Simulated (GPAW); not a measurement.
# How CsSnI3 absorbs and reflects light

Wanted: where CsSnI3 starts to absorb, how strongly, and its refractive index. The cell comes from an older database entry, whose edges can differ from later determinations, mostly by under a per cent.

Calculated with GPAW 26.7.0; DFT, PBE, plane-wave PAW (GPAW data sets), scalar-relativistic, RPA, optical limit.

The database entry behind the starting cell lists a temperature of 500 K, so it need not match the best structure at ambient conditions.

## 1. The starting structure

Symmetry: Pm-3m, No. 221, cubic system. Conventional cell: a = 6.206 Å, b = 6.206 Å, c = 6.206 Å, α = 90.00°, β = 90.00°, γ = 90.00°. Nearest to Cs lie 12 I at 4.39 Å. Nearest to I lie 2 Sn at 3.10 Å and 4 Cs at 4.39 Å. Sn has 6 I at 3.10 Å nearest. Farther neighbours and most contacts between anions are not listed.

## 2. Ground state

The self-consistent density comes first; it also tells whether there is a gap, which decides the occupations and the need for a Drude term.

This step: DFT, PBE, plane-wave PAW (GPAW data sets), scalar-relativistic, ground state (GPAW 26.7.0).

Contents of gs.py:

```python
from ase import Atoms
from ase.dft.bandgap import bandgap
from gpaw import GPAW, PW, FermiDirac

atoms = Atoms(['Cs', 'I', 'I', 'I', 'Sn'],
              cell=[[6.205700000000, 0.000000000000, 0.000000000000],
                    [0.000000000000, 6.205700000000, 0.000000000000],
                    [0.000000000000, 0.000000000000, 6.205700000000]],
              scaled_positions=[[0.000000000000, 0.000000000000, 0.000000000000],
                                [0.500000000000, 0.500000000000, 0.000000000000],
                                [0.500000000000, 0.000000000000, 0.500000000000],
                                [0.000000000000, 0.500000000000, 0.500000000000],
                                [0.500000000000, 0.500000000000, 0.500000000000]],
              pbc=[True, True, True])
atoms.calc = GPAW(mode=PW(500), xc='PBE', kpts={'size': (4, 4, 4), 'gamma': True},
                  occupations=FermiDirac(0.05), maxiter=150, txt='gs.txt')
print('energy (eV)', atoms.get_potential_energy())
print('Fermi level (eV)', atoms.calc.get_fermi_level())
print('valence electrons', atoms.calc.get_number_of_electrons())
print('gap (eV)', bandgap(atoms.calc, output=None)[0])
print('direct gap (eV)', bandgap(atoms.calc, direct=True, output=None)[0])
atoms.calc.write('gs.gpw')
```

The run is started by

```
> OMP_NUM_THREADS=1 python gs.py
```

Numbers of over 12 decimals in the logs are rounded to 6 here.

The log of the run:

```text
__  _  _
 | _ |_)|_||  |
 |__||  | ||/\| - 26.7.0

Versions:
  Python: 3.12.14
  ASE:    3.29.0
  Numpy:  2.5.5
  Scipy:  1.18.1
  Libxc:  7.0.0

Input parameters:
  mode=PW(ecut=500.0),
  kpts=MonkhorstPack(size=(4, 4, 4), gamma=True),
  maxiter=150,
  occupations=Occupations(name='fermi-dirac', width=0.05, fixmagmom=False),
  xc=XC(name='PBE')

Diagonalizing LCAO Hamiltonian
Converting LCAO to pw mode
     .--------------.
    /|              |
   / |              |
  /  |              |
 *   |              |
 |   |              |
 | I |     Sn       |
 |   |              |
 |   .---I----------.
 |  /              /
 | /       I      /
 |/              /
 Cs-------------*

Atoms  # Å, Bohr magnetons
|   | symbol |        x |        y |        z |    initial magnetic moments |
| 0 |     Cs | 0.000000 | 0.000000 | 0.000000 | ( 0.0000,  0.0000,  0.0000) |
| 1 |      I | 3.102850 | 3.102850 | 0.000000 | ( 0.0000,  0.0000,  0.0000) |
| 2 |      I | 3.102850 | 0.000000 | 3.102850 | ( 0.0000,  0.0000,  0.0000) |
| 3 |      I | 0.000000 | 3.102850 | 3.102850 | ( 0.0000,  0.0000,  0.0000) |
| 4 |     Sn | 3.102850 | 3.102850 | 3.102850 | ( 0.0000,  0.0000,  0.0000) |

Unit cell  # Å
| periodic |        x |        y |        z |  lengths |    angles |
|      yes | 6.205700 | 0.000000 | 0.000000 | 6.205700 | 90.000000 |
|      yes | 0.000000 | 6.205700 | 0.000000 | 6.205700 | 90.000000 |
|      yes | 0.000000 | 0.000000 | 6.205700 | 6.205700 | 90.000000 |

Number of symmetries: 48
Symmetry operations  # r_c * U_cc + t_c -> r_c
|    | kind |            matrix            |
|  0 |  E   |  1, 0, 0,  0, 1, 0,  0, 0, 1 |
|  1 |  σ   |  1, 0, 0,  0, 1, 0,  0, 0,-1 |
|  2 |  σ   |  1, 0, 0,  0, 0, 1,  0, 1, 0 |
|  3 |  C4  |  1, 0, 0,  0, 0, 1,  0,-1, 0 |
|  4 |  C4  |  1, 0, 0,  0, 0,-1,  0, 1, 0 |
|  5 |  σ   |  1, 0, 0,  0, 0,-1,  0,-1, 0 |
|  6 |  σ   |  1, 0, 0,  0,-1, 0,  0, 0, 1 |
|  7 |  C2  |  1, 0, 0,  0,-1, 0,  0, 0,-1 |
|  8 |  σ   |  0, 1, 0,  1, 0, 0,  0, 0, 1 |
|  9 |  C2  |  0, 1, 0,  1, 0, 0,  0, 0,-1 |
| 10 |  C3  |  0, 1, 0,  0, 0, 1,  1, 0, 0 |
| 11 |  S6  |  0, 1, 0,  0, 0, 1, -1, 0, 0 |
| 12 |  S6  |  0, 1, 0,  0, 0,-1,  1, 0, 0 |
| 13 |  C3  |  0, 1, 0,  0, 0,-1, -1, 0, 0 |
| 14 |  C4  |  0, 1, 0, -1, 0, 0,  0, 0, 1 |
| 15 |  S4  |  0, 1, 0, -1, 0, 0,  0, 0,-1 |
| 16 |  C3  |  0, 0, 1,  1, 0, 0,  0, 1, 0 |
| 17 |  S6  |  0, 0, 1,  1, 0, 0,  0,-1, 0 |
| 18 |  σ   |  0, 0, 1,  0, 1, 0,  1, 0, 0 |
| 19 |  C4  |  0, 0, 1,  0, 1, 0, -1, 0, 0 |
| 20 |  C2  |  0, 0, 1,  0,-1, 0,  1, 0, 0 |
| 21 |  S4  |  0, 0, 1,  0,-1, 0, -1, 0, 0 |
| 22 |  S6  |  0, 0, 1, -1, 0, 0,  0, 1, 0 |
| 23 |  C3  |  0, 0, 1, -1, 0, 0,  0,-1, 0 |
| 24 |  S6  |  0, 0,-1,  1, 0, 0,  0, 1, 0 |
| 25 |  C3  |  0, 0,-1,  1, 0, 0,  0,-1, 0 |
| 26 |  C4  |  0, 0,-1,  0, 1, 0,  1, 0, 0 |
| 27 |  σ   |  0, 0,-1,  0, 1, 0, -1, 0, 0 |
| 28 |  S4  |  0, 0,-1,  0,-1, 0,  1, 0, 0 |
| 29 |  C2  |  0, 0,-1,  0,-1, 0, -1, 0, 0 |
| 30 |  C3  |  0, 0,-1, -1, 0, 0,  0, 1, 0 |
| 31 |  S6  |  0, 0,-1, -1, 0, 0,  0,-1, 0 |
| 32 |  C4  |  0,-1, 0,  1, 0, 0,  0, 0, 1 |
| 33 |  S4  |  0,-1, 0,  1, 0, 0,  0, 0,-1 |
| 34 |  S6  |  0,-1, 0,  0, 0, 1,  1, 0, 0 |
| 35 |  C3  |  0,-1, 0,  0, 0, 1, -1, 0, 0 |
| 36 |  C3  |  0,-1, 0,  0, 0,-1,  1, 0, 0 |
| 37 |  S6  |  0,-1, 0,  0, 0,-1, -1, 0, 0 |
| 38 |  σ   |  0,-1, 0, -1, 0, 0,  0, 0, 1 |
| 39 |  C2  |  0,-1, 0, -1, 0, 0,  0, 0,-1 |
| 40 |  σ   | -1, 0, 0,  0, 1, 0,  0, 0, 1 |
| 41 |  C2  | -1, 0, 0,  0, 1, 0,  0, 0,-1 |
| 42 |  C2  | -1, 0, 0,  0, 0, 1,  0, 1, 0 |
| 43 |  S4  | -1, 0, 0,  0, 0, 1,  0,-1, 0 |
| 44 |  S4  | -1, 0, 0,  0, 0,-1,  0, 1, 0 |
| 45 |  C2  | -1, 0, 0,  0, 0,-1,  0,-1, 0 |
| 46 |  C2  | -1, 0, 0,  0,-1, 0,  0, 0, 1 |
| 47 |  i   | -1, 0, 0,  0,-1, 0,  0, 0,-1 |

BZ-sampling:
  Number of BZ points: 64
  Number of IBZ points: 10

  Monkhorst-Pack size: [4, 4, 4]
  Monkhorst-Pack shift: [0.125, 0.125, 0.125]

K-points  # in reciprocal-cell coordinates
|   |                                coordinates |     weight |
| 0 | (  0.00000000,   0.00000000,   0.00000000) | 0.01562500 |
| 1 | (  0.25000000,   0.00000000,   0.00000000) | 0.09375000 |
| 2 | (  0.25000000,   0.25000000,   0.00000000) | 0.18750000 |
| 3 | (  0.25000000,   0.25000000,   0.25000000) | 0.12500000 |
| 4 | (  0.50000000,   0.00000000,   0.00000000) | 0.04687500 |
| 5 | (  0.50000000,   0.25000000,   0.00000000) | 0.18750000 |
| 6 | (  0.50000000,   0.25000000,   0.25000000) | 0.18750000 |
| 7 | (  0.50000000,   0.50000000,   0.00000000) | 0.04687500 |
| 8 | (  0.50000000,   0.50000000,   0.25000000) | 0.09375000 |
| 9 | (  0.50000000,   0.50000000,   0.50000000) | 0.01562500 |

Plane wave coefficients: 6090
Cutoff: 500.0 eV

Spin-components: 1 (collinear spins)
Bands:           26
Projectors:      26
Spin-degeneracy: 2
Datatype:        complex128

Parallelization:
  kpt:    1
  domain: 1
  band:   1

Density:
  Valence electrons: 44.0
  Components: 1
  Grid points: [35 35 35]
  Charge: 0.0  # |e|

Potential:
  Grid points: [35 35 35]

species:
  Cs:
    name:    Caesium
    id:
    Z:       55.0
    valence: 9
    core:    46
    charge:  0.0  # [|e|]
    compensation charges:
      type: gauss
      rc: 0.33  # [Å]
      lmax: 2
    cutoffs:
      filter: 2.06  # [Å]
      core: 2.51  # [Å]
    projectors
    | kind |    occ | energy [eV] | rcut [Å] |
    |   5s |  2.000 |     -26.706 |    1.164 |
    |   6s |  1.000 |      -2.085 |    1.164 |
    |   5p |  6.000 |     -13.523 |    1.058 |
    |    p |        |      13.688 |    1.058 |
    |    d |        |       0.000 |    1.058 |

    Using partial waves for Cs as LCAO basis

  I:
    name:    Iodine
    id:
    Z:       53.0
    valence: 7
    core:    46
    charge:  0.0  # [|e|]
    compensation charges:
      type: gauss
      rc: 0.37  # [Å]
      lmax: 2
    cutoffs:
      filter: 2.06  # [Å]
      core: 2.90  # [Å]
    projectors
    | kind |    occ | energy [eV] | rcut [Å] |
    |   5s |  2.000 |     -17.382 |    1.164 |
    |   5p |  5.000 |      -7.088 |    1.164 |
    |    s |        |       9.829 |    1.164 |
    |    p |        |      20.123 |    1.164 |
    |    d |        |       0.000 |    1.164 |

    Using partial waves for I as LCAO basis

  Sn:
    name:    Tin
    id:
    Z:       50.0
    valence: 14
    core:    36
    charge:  0.0  # [|e|]
    compensation charges:
      type: gauss
      rc: 0.38  # [Å]
      lmax: 2
    cutoffs:
      filter: 2.23  # [Å]
      core: 2.35  # [Å]
    projectors
    | kind |    occ | energy [eV] | rcut [Å] |
    |   5s |  2.000 |     -10.538 |    1.201 |
    |   5p |  2.000 |      -3.696 |    1.270 |
    |   4d | 10.000 |     -25.845 |    1.185 |
    |    s |        |      16.674 |    1.201 |
    |    p |        |      23.515 |    1.270 |
    |    d |        |       1.367 |    1.185 |

    Using partial waves for Sn as LCAO basis

Reference energy: -960433.156792  # eV

eigensolver:
  PPCG
  Converge bands: occupied
  niter=2

density mixing:
  MSR1-Mixer
  Pratt-step length: 0.05
  Maximum mixing coefficient: 0.75
  Old densities: 10
  SVD Regularization: 0.005
  Good broyden scale: 1.0
  Trust region scale: 1.0
  Backstep threshold: 4.0
  History deletion threshold: 6.0
  Fourier metric: weight=20.0, sigma=0.015

occupation numbers:
  Fermi-Dirac:
    width: 0.0500  # eV

poisson solver:
  ecut: 4000.0  # eV

xc functional:
  name: PBE with 2 nearest neighbor stencil

convergence criteria:
- Maximum [total energy] change in last 3 cyles: 0.0005 eV / valence electron
- Maximum integral of absolute [dens]ity change: 0.0001 electrons / valence electron
- Maximum integral of absolute [eigenst]ate change: 4e-08 eV^2 / valence electron
maximum number of iterations: 150

SCF iterations
|iter     |      energy | eigst |  dens |
|iter:   1||  -14.360065 | -0.35 |       |
|iter:   2||  -14.309153 | -2.29 | -1.37 |
|iter:   3||  -14.063601 | -2.06 | -1.41 |
|iter:   4||  -14.062445 | -3.49 | -1.99 |
|iter:   5||  -14.063467c| -4.37 | -2.37 |
|iter:   6||  -14.063600c| -5.33 | -3.05 |
|iter:   7||  -14.063610c| -6.49 | -3.66 |
|iter:   8||  -14.063610c| -7.45c| -4.26c|

Converged in 8 steps
SCF loop duration: 43.934 s (5.492 s/step)
Energy contributions relative to reference atoms: (reference = -960433.156792)

Energy contributions:
  Kinetic:          25.573772
  Coulomb:         -25.438813
  Zero:             -0.084218
  External:          0.000000
  Xc:              -14.113759
  Entropy:          -0.001185
  Spinorbit:         0.000000
  ----------------------------
  Free energy:     -14.064203
  Extrapolated:    -14.063610

dipole moment: (-65.277215, -65.277215, -65.277215)  # |e|*Ang

Fermi level: 3.604
Eigenvalues  # (at kpt = [0.000, 0.000, 0.000])
| band index |      eig [eV] | occ [0-2] |
|          0 |       -18.820 |     2.000 |
|        ... |               |           |
|         14 |        -1.260 |     2.000 |
|         15 |        -1.260 |     2.000 |
|         16 |         1.132 |     2.000 |
|         17 |         1.132 |     2.000 |
|         18 |         1.132 |     2.000 |
|         19 |         1.289 |     2.000 |
|         20 |         1.289 |     2.000 |
|         21 |         1.289 |     2.000 |
|         22 |         5.662 |     0.000 |
|         23 |         8.179 |     0.000 |
|         24 |         8.179 |     0.000 |
|         25 |         8.179 |     0.000 |

Gap: 0.284 eV
Transition (v -> c):
  (s=0, k=9, n=21, [0.50, 0.50, 0.50]) -> (s=0, k=9, n=22, [0.50, 0.50, 0.50])
No difference between direct/indirect transitions

--- standard output ---
energy (eV) -14.063610
Fermi level (eV) 3.603817
valence electrons 44.0
gap (eV) 0.284015
direct gap (eV) 0.284015
```

Run time: 47 s. Hardware: 1 thread of Arm Neoverse N1, shared host; peak memory 0.23 GiB.

Numbers from this step:

```
energy                 : -14.06 eV
Fermi energy           : 3.604 eV
gap on the k-mesh      : 0.2840 eV
direct gap on the mesh : 0.2840 eV
electrons              : 44
```

There is a gap, 0.28 eV on this mesh (points off the mesh can give less), so no carriers' term is needed.

## 3. Bands for the response

The response needs many more empty bands than the density does.

This step: DFT, PBE, plane-wave PAW (GPAW data sets), scalar-relativistic, bands at fixed density (GPAW 26.7.0).

Contents of nscf.py:

```python
from ase.dft.bandgap import bandgap
from gpaw import GPAW, FermiDirac

calc = GPAW('gs.gpw').fixed_density(kpts={'size': (5, 5, 5), 'gamma': True}, nbands=130, convergence={'bands': 124},
                                    occupations=FermiDirac(0.001), txt='nscf.txt')
print('gap (eV)', bandgap(calc, output=None)[0])
print('direct gap (eV)', bandgap(calc, direct=True, output=None)[0])
print('top band over the Fermi level (eV)', min(calc.get_eigenvalues(kpt=k)[123] for k in range(len(calc.get_ibz_k_points()))) - calc.get_fermi_level())
calc.write('full.gpw', mode='all')
```

The run is started by

```
> OMP_NUM_THREADS=1 python nscf.py
```

The log of the run:

```text
Diagonalizing LCAO Hamiltonian
Converting LCAO to pw mode
convergence criteria:
- Maximum integral of absolute [eigenst]ate change: 4e-08 eV^2 / valence electron
maximum number of iterations: 150

SCF iterations
|iter     |      energy | eigst |  dens |
|iter:   1||             | +3.87 |       |
|iter:   2||             | +2.65 |       |
|iter:   3||             | +1.76 |       |
|iter:   4||             | +0.85 |       |
|iter:   5||             | +0.13 |       |
|iter:   6||             | -0.44 |       |
|iter:   7||             | -0.96 |       |
|iter:   8||             | -1.41 |       |
|iter:   9||             | -1.87 |       |
|iter:  10||             | -2.26 |       |
|iter:  11||             | -2.66 |       |
|iter:  12||             | -3.03 |       |
|iter:  13||             | -3.40 |       |
|iter:  14||             | -3.75 |       |
|iter:  15||             | -4.14 |       |
|iter:  16||             | -4.47 |       |
[...]
|iter:  24||             | -6.43 |       |
|iter:  25||             | -6.59 |       |
|iter:  26||             | -6.74 |       |
|iter:  27||             | -6.85 |       |
|iter:  28||             | -6.99 |       |
|iter:  29||             | -7.09 |       |
|iter:  30||             | -7.22 |       |
|iter:  31||             | -7.29 |       |
|iter:  32||             | -7.45c|       |
SCF steps: 32
  __  _  _
 | _ |_)|_||  |
 |__||  | ||/\| - 26.7.0

Versions:
  Python: 3.12.14
  ASE:    3.29.0
  Numpy:  2.5.5
  Scipy:  1.18.1
  Libxc:  7.0.0

Input parameters:
  mode=PW(ecut=500.0),
  convergence={'bands': 124},
  gpts=array([35, 35, 35]),
  kpts=MonkhorstPack(size=(5, 5, 5), gamma=True),
  maxiter=150,
  nbands=130,
  occupations=Occupations(name='fermi-dirac', width=0.001, fixmagmom=False),
  parallel={},
  xc=XC(name='PBE')

--- standard output ---
gap (eV) 1.734177
direct gap (eV) 1.734177
top band over the Fermi level (eV) 28.258724
```

Wall time 14 min (1 thread); peak memory 0.38 GiB.

Read-outs, printed or worked out from the files:

* gap on the k-mesh: 1.734 eV
* direct gap on the mesh: 1.734 eV

(Continued in part 2 of 2.)

[Machine, clock and banner lines and Python warnings are left out of the logs.]

[Logs are printed without paths, hosts, clocks, repeated set-up lines and the standing remarks that a program may print on its own settings, such as how far it seeks lower states.]

[Hosts, paths, dates, database ids (printed as entryN), source tags and the programs' standing remarks are cut or masked in the printed files.]
